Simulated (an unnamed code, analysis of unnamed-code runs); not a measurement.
# A hop of H in MgH2 (P4_2/mnm), charge 0, part 2 of 4

How high is the barrier when H changes place in MgH2 (P4_2/mnm)? The case: V_H hop (2.5 Å), charge 0, in a cell of 72 host atoms with 1 H taken out.

unnamed code; plane-wave PAW DFT, r2SCAN; nudged elastic band between two relaxed defect structures.

So far: Starting point; Relaxation of the start point, charge 0.

## Step 3: Relaxation of the end point, charge 0

Level of this step: plane-wave PAW DFT, r2SCAN; relaxation of all atoms of a defect supercell (unnamed code).

The end point is relaxed in the same cell and settings, so that the two energies compare. Atoms more than 3.2 Å from the middle of the hop start where the first relaxation left them, the nearer ones on or close to their ideal places, with small random displacements.

The input, q0_M1.end/input.yaml:

```yaml
crystal:
  lattice:
    - [8.97000988, 0.0, 0.0]
    - [0.0, 8.97000988, 0.0]
    - [0.0, 0.0, 8.98962369]
  atoms:
    - { symbol: Mg, position: [0.24939589, 0.2494073, 0.16621478] }
    - { symbol: Mg, position: [0.0002782, -0.00066538, 0.00013201] }
[... 4 atom lines left out ...]
    - { symbol: Mg, position: [0.25, 0.25, 0.5] }
[... 1 atom line left out ...]
    - { symbol: H, position: [0.34769609, 0.34769609, 0.33333333] }
[... 5 atom lines left out ...]
    - { symbol: H, position: [0.34769609, 0.34769609, 0.66666667] }
[... 9 atom lines left out ...]
    - { symbol: Mg, position: [0.25, 0.75, 0.5] }
[... 16 atom lines left out ...]
    - { symbol: Mg, position: [0.75, 0.25, 0.5] }
[... 4 atom lines left out ...]
    - { symbol: H, position: [0.402214, 0.597786, 0.5] }
[... 5 atom lines left out ...]
    - { symbol: H, position: [0.59785254, 0.40224378, 0.83352573] }
[... 6 atom lines left out ...]
    - { symbol: Mg, position: [0.75, 0.75, 0.5] }
    - { symbol: Mg, position: [0.5, 0.5, 0.33333333] }
[... 2 atom lines left out ...]
    - { symbol: H, position: [0.65230391, 0.65230391, 0.33333333] }
[... 2 atom lines left out ...]
    - { symbol: Mg, position: [0.5, 0.5, 0.66666667] }
[... 2 atom lines left out ...]
    - { symbol: H, position: [0.65230391, 0.65230391, 0.66666667] }
    - { symbol: H, position: [0.5973946, 0.90259021, 0.83329431] }
basis:
  ecutwfc: 500
  xc_grid: 2
hamiltonian:
  xc: r2scan
kpoints:
  mp_grid: { grid: [1, 1, 1] }
magnetization:
  spin_polarized: true
  initial_magnetization: 1
  spin_locking: { lock_magnetization: hard }
scf:
  occupations: { method: fixed }
  max_iter: 100
output:
  forces: true
relax:
  f_tol: 0.02
  max_steps: 70
  random_displacement: { amplitude: 0.01, seed: 8495 }
```

Command:

```
dft run input.yaml --threads 4 --pin off --max-ram 7536MiB --backend cpu --events-out ev --progress --plain --runs-dir out
```

Numbers of over 12 decimals in the logs are rounded to 6 here.

The program printed:

```text
[...]
Crystal: 71 atoms, lattice volume = 723.315 Å³
Basis set: ecut = 500 eV, 18333 PW (Γ), exchange–correlation on 144×144×144 points (8 copies of the dense FFT grid, shifted against one another)
Bands: 215, of which v1, the nominal top of the filled ones, is band 144 counted from 1 (143 counted from 0)
Symmetry: 1 space group operations
k-points: 1
[...]
Starting moments: Σ|m| = 1 μB on 71 of 71 sites
[...]
SCF iter   1: F=—  HF=-47006.128869 eV  |F-HF|=—  |Δ(HF+E_count)|=         —  Δρ=4.05e-2 (↑4.02e-2 ↓4.05e-2)  dr2=4.27e1  dr2_τ=6.53e-2  dr2_m=5.00e-2  M=1.000 μB ∫|m|=1.041 μB  β_m=1.20  ethr=3.10e-3  ⟨swp⟩=5.0  Hψ=1166  notcnv=0  defer=130
[...]
F+E_penalty+E_count = -46999.83718891 eV   max|allowed force component| = 3.954e-3 eV/Å
  atoms:
    - { symbol: Mg, position: [0.249557, 0.249644, 0.166515] }
    - { symbol: Mg, position: [-0.000426, 0.000562, 0.000106] }
[...]
- { symbol: Mg, position: [0.251527, 0.250032, 0.499982] }
    [... 1 atom left out ...]
    - { symbol: H, position: [0.348363, 0.346823, 0.332722] }
[...]
- { symbol: H, position: [0.348367, 0.346802, 0.667248] }
[...]
- { symbol: Mg, position: [0.249939, 0.750243, 0.499998] }
[...]
- { symbol: H, position: [0.404210, 0.595897, 0.500014] }
    [... 12 atoms left out ...]
    - { symbol: Mg, position: [0.750041, 0.748675, 0.500092] }
    - { symbol: Mg, position: [0.499932, 0.500122, 0.331662] }
    [... 2 atoms left out ...]
    - { symbol: H, position: [0.653278, 0.651685, 0.332892] }
    [... 2 atoms left out ...]
    - { symbol: Mg, position: [0.499957, 0.500140, 0.668418] }
    [... 2 atoms left out ...]
    - { symbol: H, position: [0.653341, 0.651718, 0.667332] }
    [... 1 atom left out ...]
[key lines of the parts left out:]
SCF converged after 2 iterations
Magnetization: 1.0000 μB (144.0000 up, 143.0000 down)
Free energy (F): -46999.837189 eV
Fermi energy:    4.088073 (↑ 4.088073, ↓ 1.227383) eV
```

The job ended after 50 s (4 threads of Arm Neoverse V2, shared host; peak memory 1.5 GiB).

Step by step:

```csv
step,energy less that of the first step (eV),largest force component (eV/Å)
1,0.0000,0.1374
2,-0.0088,0.1298
3,-0.0247,0.0040
4,-0.0247,0.0040
```

The atoms that moved most (Å, from the sites as typed, ahead of the random displacement):

```csv
atom,dx,dy,dz,length
H47,0.018,-0.018,0.000,0.025
H63,0.024,0.006,0.001,0.025
H10,-0.006,-0.024,0.001,0.025
H65,-0.003,-0.022,0.000,0.022
H12,0.021,0.005,0.001,0.021
Mg61,-0.001,0.000,-0.016,0.016
H58,-0.010,0.011,0.000,0.015
Mg67,0.000,0.000,0.015,0.015
```

Neighbours of H47 at the end:

```csv
atom,distance (Å)
Mg61,1.941
Mg67,1.941
Mg25,1.957
H64,2.738
H15,2.739
H9,2.739
H70,2.740
H28,2.753
H34,2.754
H27,2.754
H32,2.755
```

This step gave:

* free energy: -46999.8372 eV
* total moment: 1 μB
* integral of the absolute spin density: 1.089 μB
* spin contamination: 0.002543
* r.m.s. move of the farther half of the atoms: 0.004146 Å
* largest move from the ideal geometry of this structure, a common shift of the far atoms taken out: 0.02707 Å

The relaxation gained 0.025 eV and ended with a largest force component of 0.0040 eV/Å. The end lies within 1 meV of the start.

(Continued in part 3 of 4.)

[Logs are printed without paths, hosts, clocks, repeated set-up lines and the standing remarks that a program may print on its own settings, such as how far it seeks lower states.]

[Hosts, paths, dates, database ids (printed as entryN), source tags and the programs' standing remarks are cut or masked in the printed files.]
